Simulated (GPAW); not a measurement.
# EuGa4: which magnetic order is lowest

A self-consistent run ends on one state, which hangs on the start. Several orders of EuGa4 are started in GPAW and their energies compared.

Main program and level: GPAW 26.7.0; PBE with U = 6 eV on Eu f; plane waves with GPAW's PAW setups, scalar-relativistic.

The experiments to compare with:

For EuGa4, BaAl4-type tetragonal (Ga self-flux grown single crystal, 4.5 K), “Magnetic structure of divalent europium compound EuGa4 studied by single crystal time-of-flight neutron diffraction” (2016, arxiv:1607.02239) gives, by single-crystal TOF neutron diffraction refinement: moment (ordered moment per Eu, within the basal plane) 6.4 ± 0.2 μB [measured at 4.5 K, not extrapolated to zero; Eu2+ form factor assumed, two-domain model …].

The database entry behind the starting cell differs from later determinations by our own check (about 0.5 % long), so it need not match the best structure at ambient conditions.

## 1. Set-up

It takes space group I4/mmm (No. 139, tetragonal). Conventional cell: a = 4.420 Å, b = 4.420 Å, c = 10.720 Å, α = 90.00°, β = 90.00°, γ = 90.00°. Nearest to Eu lie 16 Ga at 3.38 to 3.47 Å. Nearest to Ga lie 8 Ga at 2.61 to 3.13 Å and 4 Eu at 3.47 Å. Ga has 5 Ga at 2.57 to 2.61 Å and 4 Eu at 3.38 Å nearest. Farther neighbours are not listed.

## 2. Start 1: ferro +

The parallel start comes first: it fits the smallest cell, keeps the most symmetry and shows whether parallel moments form. A Hubbard U of customary size acts on the open shell; it was not fitted to this crystal.

File order1.py:

```python
import json
import numpy as np
from ase import Atoms
from ase.parallel import paropen, parprint
from gpaw import GPAW

atoms = Atoms(['Eu', 'Ga', 'Ga', 'Ga', 'Ga'],
    cell=[[-2.21, 2.21, 5.36],
         [2.21, -2.21, 5.36],
         [2.21, 2.21, -5.36]],
    scaled_positions=[[0.0, 0.0, 0.0],
         [0.75, 0.25, 0.5],
         [0.25, 0.75, 0.5],
         [0.38, 0.38, 0.0],
         [0.62, 0.62, 0.0]],
    pbc=True,
    magmoms=[7.0, 0.0, 0.0, 0.0, 0.0])
atoms.calc = GPAW(mode={'name': 'pw', 'ecut': 700},
    xc='PBE',
    kpts={'size': (10, 10, 10), 'gamma': True},
    occupations={'name': 'fermi-dirac', 'width': 0.05},
    convergence={'density': 1e-05, 'energy': 1e-05},
    maxiter=200,
    setups={'Eu': ':f,6.0'},
    symmetry={'tolerance': 1e-4},
    txt='order1.txt')
e = atoms.get_potential_energy(force_consistent=True)
res = {'free_energy': e, 'energy_sigma0': atoms.get_potential_energy(), 'fermi_energy': atoms.calc.get_fermi_level()}
res['moments'] = atoms.get_magnetic_moments().tolist()
res['total'] = atoms.get_magnetic_moment()
parprint('site moments (muB):', np.round(res['moments'], 3))
parprint(f"total moment: {res['total']:.3f} muB")
parprint(f'free energy: {e:.6f} eV')
atoms.calc.write('order1.gpw')
with paropen('results.json', 'w') as f:
    json.dump(res, f)
```

Launch:

```bash
> OMP_NUM_THREADS=1 mpirun -n 4 gpaw python order1.py > order1.log
```

The program printed:

```text
site moments (muB): [ 6.791 -0.01  -0.01  -0.014 -0.014]
total moment: 7.022 muB
free energy: -23.574714 eV

--- order1.txt ---
Input parameters:
  mode=PW(ecut=700),
  convergence={'density': 1e-05, 'energy': 1e-05},
  kpts=MonkhorstPack(size=(10, 10, 10), gamma=True),
  maxiter=200,
  occupations=Occupations(name='fermi-dirac', width=0.05),
  setups={'Eu': ':f,6.0'},
  symmetry=Symmetry(tolerance=0.0001),
  xc=XC(name='PBE')

Diagonalizing LCAO Hamiltonian
Converting LCAO to pw mode

       Ga

       Ga
         Ga
            Ga

       Eu

Atoms  # Å, Bohr magnetons
|   | symbol |        x |         y |        z |    initial magnetic moments |
|---|--------|----------|-----------|----------|-----------------------------|
| 0 |     Eu | 0.000000 |  0.000000 | 0.000000 | ( 0.0000,  0.0000,  7.0000) |
| 1 |     Ga | 0.000000 |  2.210000 | 2.680000 | ( 0.0000,  0.0000,  0.0000) |
| 2 |     Ga | 2.210000 |  0.000000 | 2.680000 | ( 0.0000,  0.0000,  0.0000) |
| 3 |     Ga | 0.000000 | -0.000000 | 4.073600 | ( 0.0000,  0.0000,  0.0000) |
| 4 |     Ga | 0.000000 | -0.000000 | 6.646400 | ( 0.0000,  0.0000,  0.0000) |

Unit cell  # Å
| periodic |         x |         y |         z |  lengths |     angles |
|----------|-----------|-----------|-----------|----------|------------|
|      yes | -2.210000 |  2.210000 |  5.360000 | 6.204660 | 138.267956 |
|      yes |  2.210000 | -2.210000 |  5.360000 | 6.204660 | 138.267956 |
|      yes |  2.210000 |  2.210000 | -5.360000 | 6.204660 |  60.492858 |

Number of symmetries: 16

BZ-sampling:
  Number of BZ points: 1000
  Number of IBZ points: 102

  Monkhorst-Pack size: [10, 10, 10]
  Monkhorst-Pack shift: [0.05, 0.05, 0.05]

K-points  # in reciprocal-cell coordinates
|     |                                coordinates |     weight |
|-----|--------------------------------------------|------------|
|   0 | (  0.00000000,   0.00000000,   0.00000000) | 0.00100000 |
|   1 | (  0.10000000,  -0.10000000,   0.00000000) | 0.00400000 |
|   2 | (  0.10000000,  -0.10000000,   0.10000000) | 0.00400000 |
|   3 | (  0.10000000,   0.00000000,   0.00000000) | 0.00800000 |
|   4 | (  0.10000000,   0.10000000,  -0.10000000) | 0.00200000 |
|   5 | (  0.20000000,  -0.20000000,   0.00000000) | 0.00400000 |
|   6 | (  0.20000000,  -0.20000000,   0.10000000) | 0.00800000 |
|   7 | (  0.20000000,  -0.20000000,   0.20000000) | 0.00400000 |
|   8 | (  0.20000000,  -0.10000000,   0.00000000) | 0.01600000 |
|   9 | (  0.20000000,  -0.10000000,   0.10000000) | 0.00800000 |
| ... |                                            |            |
| 101 | (  0.50000000,   0.50000000,   0.50000000) | 0.00100000 |

Plane wave coefficients: 4443
Cutoff: 700.0 eV

Spin-components: 2 (collinear spins)
Bands:           26
Projectors:      28
Spin-degeneracy: 1
Datatype:        complex128

Parallelization:
  kpt:    4
  domain: 1
  band:   1

Density:
  Valence electrons: 29.0
  Components: 2
  Grid points: [40 40 40]
  Charge: 0.0  # |e|

Potential:
  Grid points: [40 40 40]

species:
  Eu:
    name:    Europium
    Z:       63.0
    valence: 17
    core:    46
    charge:  0.0  # [|e|]
    Hubbard: {U: 6.0,  # eV
              l: 3,
              scale: True}
    compensation charges:
      type: gauss
      rc: 0.35  # [Å]
      lmax: 2
    cutoffs:
      filter: 1.17  # [Å]
      core: 1.91  # [Å]
    projectors
    | kind |    occ | energy [eV] | rcut [Å] |
    |------|--------|-------------|----------|
    |   5s |  2.000 |     -44.666 |    1.164 |
    |   6s |  2.000 |      -3.623 |    1.164 |
    |   5p |  6.000 |     -23.775 |    1.164 |
    |   6p |  0.000 |      -1.197 |    1.164 |
    |   5d |  0.000 |      -1.557 |    1.164 |
    |   4f |  7.000 |      -2.712 |    1.164 |
    |    d |        |      25.654 |    1.164 |
    |    f |        |      24.500 |    1.164 |

    Using partial waves for Eu as LCAO basis

  Ga:
    name:    Gallium
    Z:       31.0
    valence: 3
    core:    28
    charge:  0.0  # [|e|]
    compensation charges:
      type: gauss
      rc: 0.37  # [Å]
      lmax: 2
    cutoffs:
      filter: 2.06  # [Å]
      core: 4.17  # [Å]
    projectors
    | kind |    occ | energy [eV] | rcut [Å] |
    |------|--------|-------------|----------|
    |   4s |  2.000 |      -8.945 |    1.164 |
    |   4p |  1.000 |      -2.580 |    1.164 |
    |    s |        |      18.266 |    1.164 |
    |    p |        |      24.631 |    1.164 |
    |    d |        |       0.000 |    1.164 |

    Using partial waves for Ga as LCAO basis

Reference energy: -506619.497728  # eV

eigensolver:
  PPCG
  Converge bands: occupied
  niter=2

density mixing:
  MSR1-Mixer
  Pratt-step length: 0.05
  Maximum mixing coefficient: 0.75
  Old densities: 10
  SVD Regularization: 0.005
  Good broyden scale: 1.0
  Trust region scale: 1.0
  Backstep threshold: 4.0
  History deletion threshold: 6.0
  Fourier metric: weight=20.0, sigma=0.015

occupation numbers:
  Fermi-Dirac:
    width: 0.0500  # eV

poisson solver:
  ecut: 5600.0  # eV

xc functional:
  name: PBE with 2 nearest neighbor stencil

convergence criteria:
- Maximum integral of absolute [dens]ity change: 1e-05 electrons / valence electron
- Maximum [total energy] change in last 3 cyles: 1e-05 eV / valence electron
- Maximum integral of absolute [eigenst]ate change: 4e-08 eV^2 / valence electron
maximum number of iterations: 200

SCF iterations
|iter     |      energy | eigst |  dens |  magmom |
|---------|-------------|-------|-------|---------|
|iter:   1|       0s |  -23.624448 | +0.19 |       |  +7.0114|
|iter:   2|      17s |  -23.613414 | -2.01 | -1.14 |  +7.0110|
|iter:   3|      33s |  -23.597260 | -2.27 | -1.17 |  +7.0317|
|iter:   4|      50s |  -23.593083 | -1.76 | -1.76 |  +7.0153|
|iter:   5|      67s |  -23.568937 | -2.59 | -1.97 |  +7.0222|
|iter:   6|      84s |  -23.568890 | -3.80 | -2.70 |  +7.0226|
|iter:   7|     101s |  -23.568933c| -4.56 | -2.96 |  +7.0222|
|iter:   8|     118s |  -23.568938c| -5.92 | -3.43 |  +7.0218|
|iter:   9|     135s |  -23.568938c| -6.69 | -4.00 |  +7.0217|
|iter:  10|     152s |  -23.568938c| -7.21 | -4.44 |  +7.0217|
|iter:  11|     160s |  -23.568938c| -7.86c| -4.89 |  +7.0217|
|iter:  12|     168s |  -23.568938c| -8.21c| -5.34c|  +7.0217|

Converged in 12 steps
Energy contributions relative to reference atoms: (reference = -506619.497728)

Energy contributions:
  Kinetic:          86.708289
  Coulomb:         -70.490740
  Zero:             -0.481404
  External:          0.000000
  Xc:              -39.299307
  Entropy:          -0.011552
  Spinorbit:         0.000000
  ----------------------------
  Free energy:     -23.574714
  Extrapolated:    -23.568938

dipole moment: (-12.117269, -12.117269, -29.388490)  # |e|*Ang

Total magnetic moment: (0.000000, 0.000000, 7.021744)

Local magnetic moments
|        x |        y |         z |
|----------|----------|-----------|
| 0.000000 | 0.000000 |  6.791306 |  # Eu   0
| 0.000000 | 0.000000 | -0.010358 |  # Ga   1
| 0.000000 | 0.000000 | -0.010358 |  # Ga   2
| 0.000000 | 0.000000 | -0.013648 |  # Ga   3
| 0.000000 | 0.000000 | -0.013648 |  # Ga   4

Fermi level: 7.289
Eigenvalues  # (at kpt = [0.000, 0.000, 0.000])
| band index |      eig [eV] | occ [0-1] |      eig [eV] | occ [0-1] |
|------------|---------------|-----------|---------------|-----------|
|          0 |       -33.068 |     1.000 |       -29.910 |     1.000 |
|        ... |               |           |               |           |
|          7 |         4.367 |     1.000 |         4.465 |     1.000 |
|          8 |         4.762 |     1.000 |         4.807 |     1.000 |
|          9 |         4.762 |     1.000 |         4.807 |     1.000 |
|         10 |         5.550 |     1.000 |         7.219 |     0.801 |
|         11 |         5.550 |     1.000 |         7.998 |     0.000 |
|         12 |         5.599 |     1.000 |         7.998 |     0.000 |
|         13 |         5.599 |     1.000 |         8.677 |     0.000 |
|         14 |         5.615 |     1.000 |        10.610 |     0.000 |
|         15 |         5.627 |     1.000 |        11.311 |     0.000 |
|         16 |         5.746 |     1.000 |        12.460 |     0.000 |
|         17 |         6.891 |     1.000 |        12.895 |     0.000 |
|         18 |         8.067 |     0.000 |        12.895 |     0.000 |
|         19 |         8.067 |     0.000 |        13.011 |     0.000 |
|         20 |         8.486 |     0.000 |        13.011 |     0.000 |
|         21 |        10.291 |     0.000 |        14.108 |     0.000 |
|        ... |               |           |               |           |
|         25 |        12.016 |     0.000 |        15.971 |     0.000 |

No gap
No difference between direct/indirect transitions
```

It took 3.2 min on 4 MPI ranks of Arm Neoverse V1, shared host; peak memory 1.8 GiB; 13 min of CPU time.

Spin moment in the augmentation sphere by atom:

```csv
atom,spin moment in the augmentation sphere (μB)
Eu1,6.79
Ga2,-0.01
Ga3,-0.01
Ga4,-0.01
Ga5,-0.01
```

Read from the output:

| Property | Result |
| --- | --- |
| magnetization | 7.022 μB |
| final state | ferromagnetic |

After 12 cycles the largest moment stands at 6.79 μB.

## 3. Order 2, typed as antiferro q=(0,1/2,0) +-

Reversing part of the moments tests the sign of the couplings between them.

This order needs a doubled cell of 10 atoms. Its mesh is chosen so that both cells sample the same points.

File order2.py:

```python
import json
import numpy as np
from ase import Atoms
from ase.parallel import paropen, parprint
from gpaw import GPAW

atoms = Atoms(['Eu', 'Eu', 'Ga', 'Ga', 'Ga', 'Ga', 'Ga', 'Ga', 'Ga', 'Ga'],
    cell=[[-2.21, 2.21, 5.36],
         [4.42, -4.42, 10.72],
         [2.21, 2.21, -5.36]],
    scaled_positions=[[0.0, 0.0, 0.0],
         [0.0, 0.5, 0.0],
         [0.75, 0.125, 0.5],
         [0.75, 0.625, 0.5],
         [0.25, 0.375, 0.5],
         [0.25, 0.875, 0.5],
         [0.38, 0.19, 0.0],
         [0.38, 0.69, 0.0],
         [0.62, 0.31, 0.0],
         [0.62, 0.81, 0.0]],
    pbc=True,
    magmoms=[7.0, -7.0, 0.0, 0.0, 0.0, 0.0, 0.0, 0.0, 0.0, 0.0])
atoms.calc = GPAW(mode={'name': 'pw', 'ecut': 700},
    xc='PBE',
    kpts={'size': (10, 5, 10), 'gamma': True},
    occupations={'name': 'fermi-dirac', 'width': 0.05},
    convergence={'density': 1e-05, 'energy': 1e-05},
    maxiter=200,
    setups={'Eu': ':f,6.0'},
    symmetry={'tolerance': 1e-4},
    txt='order2.txt')
e = atoms.get_potential_energy(force_consistent=True)
res = {'free_energy': e, 'energy_sigma0': atoms.get_potential_energy(), 'fermi_energy': atoms.calc.get_fermi_level()}
res['moments'] = atoms.get_magnetic_moments().tolist()
res['total'] = atoms.get_magnetic_moment()
parprint('site moments (muB):', np.round(res['moments'], 3))
parprint(f"total moment: {res['total']:.3f} muB")
parprint(f'free energy: {e:.6f} eV')
atoms.calc.write('order2.gpw')
with paropen('results.json', 'w') as f:
    json.dump(res, f)
```

Launch:

```bash
> OMP_NUM_THREADS=1 mpirun -n 4 gpaw python order2.py > order2.log
```

The program printed:

```text
site moments (muB): [ 6.794e+00 -6.794e+00 -1.000e-03  1.000e-03  1.000e-03 -1.000e-03
 -0.000e+00  0.000e+00  0.000e+00 -0.000e+00]
total moment: 0.000 muB
free energy: -47.150427 eV

--- order2.txt ---
Input parameters:
  mode=PW(ecut=700),
  convergence={'density': 1e-05, 'energy': 1e-05},
  kpts=MonkhorstPack(size=(10, 5, 10), gamma=True),
  maxiter=200,
  occupations=Occupations(name='fermi-dirac', width=0.05),
  setups={'Eu': ':f,6.0'},
  symmetry=Symmetry(tolerance=0.0001),
  xc=XC(name='PBE')

Diagonalizing LCAO Hamiltonian
Converting LCAO to pw mode

             Ga

             Gaa
                  Ga
        Ga

        GaGa Eu

              Ga

        Eu

Atoms  # Å, Bohr magnetons
|   | symbol |        x |         y |         z |    initial magnetic moments |
|---|--------|----------|-----------|-----------|-----------------------------|
| 0 |     Eu | 0.000000 |  0.000000 |  0.000000 | ( 0.0000,  0.0000,  7.0000) |
| 1 |     Eu | 2.210000 | -2.210000 |  5.360000 | ( 0.0000,  0.0000, -7.0000) |
| 2 |     Ga | 0.000000 |  2.210000 |  2.680000 | ( 0.0000,  0.0000,  0.0000) |
| 3 |     Ga | 2.210000 |  0.000000 |  8.040000 | ( 0.0000,  0.0000,  0.0000) |
| 4 |     Ga | 2.210000 |  0.000000 |  2.680000 | ( 0.0000,  0.0000,  0.0000) |
| 5 |     Ga | 4.420000 | -2.210000 |  8.040000 | ( 0.0000,  0.0000,  0.0000) |
| 6 |     Ga | 0.000000 | -0.000000 |  4.073600 | ( 0.0000,  0.0000,  0.0000) |
| 7 |     Ga | 2.210000 | -2.210000 |  9.433600 | ( 0.0000,  0.0000,  0.0000) |
| 8 |     Ga | 0.000000 | -0.000000 |  6.646400 | ( 0.0000,  0.0000,  0.0000) |
| 9 |     Ga | 2.210000 | -2.210000 | 12.006400 | ( 0.0000,  0.0000,  0.0000) |

Unit cell  # Å
| periodic |         x |         y |         z |   lengths |     angles |
|----------|-----------|-----------|-----------|-----------|------------|
|      yes | -2.210000 |  2.210000 |  5.360000 |  6.204660 | 138.267956 |
|      yes |  4.420000 | -4.420000 | 10.720000 | 12.409319 | 138.267956 |
|      yes |  2.210000 |  2.210000 | -5.360000 |  6.204660 |  60.492858 |

Number of symmetries: 2

BZ-sampling:
  Number of BZ points: 500
  Number of IBZ points: 252

  Monkhorst-Pack size: [10, 5, 10]
  Monkhorst-Pack shift: [0.05, 0.0, 0.05]

Plane wave coefficients: 8844
Cutoff: 700.0 eV

Spin-components: 2 (collinear spins)
Bands:           39
Projectors:      56
Spin-degeneracy: 1
Datatype:        complex128

Parallelization:
  kpt:    4
  domain: 1
  band:   1

Density:
  Valence electrons: 58.0
  Components: 2
  Grid points: [40 80 40]
  Charge: 0.0  # |e|

Potential:
  Grid points: [40 80 40]

[... setups left out ...]
Reference energy: -1013238.995455  # eV

eigensolver:
  PPCG
  Converge bands: occupied
  niter=2

density mixing:
  MSR1-Mixer
  Pratt-step length: 0.05
  Maximum mixing coefficient: 0.75
  Old densities: 10
  SVD Regularization: 0.005
  Good broyden scale: 1.0
  Trust region scale: 1.0
  Backstep threshold: 4.0
  History deletion threshold: 6.0
  Fourier metric: weight=20.0, sigma=0.015

occupation numbers:
  Fermi-Dirac:
    width: 0.0500  # eV

poisson solver:
  ecut: 5600.0  # eV

xc functional:
  name: PBE with 2 nearest neighbor stencil

convergence criteria:
- Maximum integral of absolute [dens]ity change: 1e-05 electrons / valence electron
- Maximum [total energy] change in last 3 cyles: 1e-05 eV / valence electron
- Maximum integral of absolute [eigenst]ate change: 4e-08 eV^2 / valence electron
maximum number of iterations: 200

SCF iterations
|iter     |      energy | eigst |  dens |  magmom |
|---------|-------------|-------|-------|---------|
|iter:   1|       0s |  -47.233056 | +0.73 |       |  +0.0000|
|iter:   2|     140s |  -47.226909 | -1.48 | -1.15 |  +0.0000|
|iter:   3|     281s |  -47.208561 | -0.92 | -1.17 |  +0.0000|
|iter:   4|     421s |  -47.159114 | -1.05 | -1.64 |  +0.0000|
|iter:   5|     560s |  -47.138322 | -2.06 | -1.92 |  +0.0000|
|iter:   6|     698s |  -47.138786 | -3.33 | -2.52 |  +0.0000|
|iter:   7|     838s |  -47.138837c| -4.25 | -2.99 |  +0.0000|
|iter:   8|     978s |  -47.138864c| -4.91 | -3.23 |  +0.0000|
|iter:   9|    1118s |  -47.138867c| -5.85 | -3.83 |  -0.0000|
|iter:  10|    1259s |  -47.138868c| -6.29 | -4.11 |  +0.0000|
|iter:  11|    1330s |  -47.138868c| -7.34 | -4.60 |  -0.0000|
|iter:  12|    1466s |  -47.138868c| -8.03c| -5.17c|  +0.0000|

Converged in 12 steps
Energy contributions relative to reference atoms: (reference = -1013238.995455)

Energy contributions:
  Kinetic:         173.640217
  Coulomb:        -141.161740
  Zero:             -0.966401
  External:          0.000000
  Xc:              -78.639385
  Entropy:          -0.023117
  Spinorbit:         0.000000
  ----------------------------
  Free energy:     -47.150427
  Extrapolated:    -47.138868

dipole moment: (-35.560439, -35.560180, -31.303751)  # |e|*Ang

Total magnetic moment: (0.000000, 0.000000, 0.000000)

Local magnetic moments
|        x |        y |         z |
|----------|----------|-----------|
| 0.000000 | 0.000000 |  6.793992 |  # Eu   0
| 0.000000 | 0.000000 | -6.793992 |  # Eu   1
| 0.000000 | 0.000000 | -0.000823 |  # Ga   2
| 0.000000 | 0.000000 |  0.000823 |  # Ga   3
| 0.000000 | 0.000000 |  0.000823 |  # Ga   4
| 0.000000 | 0.000000 | -0.000823 |  # Ga   5
| 0.000000 | 0.000000 | -0.000225 |  # Ga   6
| 0.000000 | 0.000000 |  0.000225 |  # Ga   7
| 0.000000 | 0.000000 |  0.000225 |  # Ga   8
| 0.000000 | 0.000000 | -0.000225 |  # Ga   9

Fermi level: 7.286
Eigenvalues  # (at kpt = [0.000, 0.000, 0.000])
| band index |      eig [eV] | occ [0-1] |      eig [eV] | occ [0-1] |
|------------|---------------|-----------|---------------|-----------|
|          0 |       -33.061 |     1.000 |       -33.061 |     1.000 |
|        ... |               |           |               |           |
|         21 |         5.601 |     1.000 |         5.601 |     1.000 |
|         22 |         5.605 |     1.000 |         5.605 |     1.000 |
|         23 |         5.612 |     1.000 |         5.612 |     1.000 |
|         24 |         5.679 |     1.000 |         5.679 |     1.000 |
|         25 |         5.840 |     1.000 |         5.840 |     1.000 |
|         26 |         7.010 |     0.996 |         7.010 |     0.996 |
|         27 |         7.039 |     0.993 |         7.039 |     0.993 |
|         28 |         7.080 |     0.984 |         7.080 |     0.984 |
|         29 |         7.430 |     0.053 |         7.430 |     0.053 |
|         30 |         7.782 |     0.000 |         7.782 |     0.000 |
|         31 |         7.966 |     0.000 |         7.966 |     0.000 |
|         32 |         8.034 |     0.000 |         8.034 |     0.000 |
|         33 |         8.131 |     0.000 |         8.131 |     0.000 |
|         34 |         8.586 |     0.000 |         8.586 |     0.000 |
|         35 |         9.040 |     0.000 |         9.040 |     0.000 |
|         36 |        10.441 |     0.000 |        10.441 |     0.000 |
|        ... |               |           |               |           |
|         38 |        11.217 |     0.000 |        11.217 |     0.000 |

No gap
No difference between direct/indirect transitions
```

Run time: 28 min. Hardware: 4 MPI ranks; peak memory 5.6 GiB; 1.9 h of CPU time.

Spin moment in the augmentation sphere by atom:

```csv
atom,spin moment in the augmentation sphere (μB)
Eu1,6.79
Eu2,-6.79
Ga3,0.00
Ga4,0.00
Ga5,0.00
Ga6,0.00
Ga7,0.00
Ga8,0.00
Ga9,0.00
Ga10,0.00
```

This step gave:

```yaml
magnetization: 0 μB
final_state: antiferromagnetic
```

It lies 0.499 meV a seeded atom under the first start, and its largest moment is 6.79 μB against 6.79 μB.

(Part 1 of 2 ends here.)

[Logs and program files are shortened in this print: banners, set-up blocks, solver, clock and traceback lines can be left out without a mark of their own.]

[Logs are printed without paths, hosts, clocks, repeated set-up lines and the standing remarks that a program may print on its own settings, such as how far it seeks lower states.]

[Hosts, paths, dates, database ids (printed as entryN), source tags and the programs' standing remarks are cut or masked in the printed files.]

[Where a cell is said to come from a database of computed structures, the database is the Materials Project.]
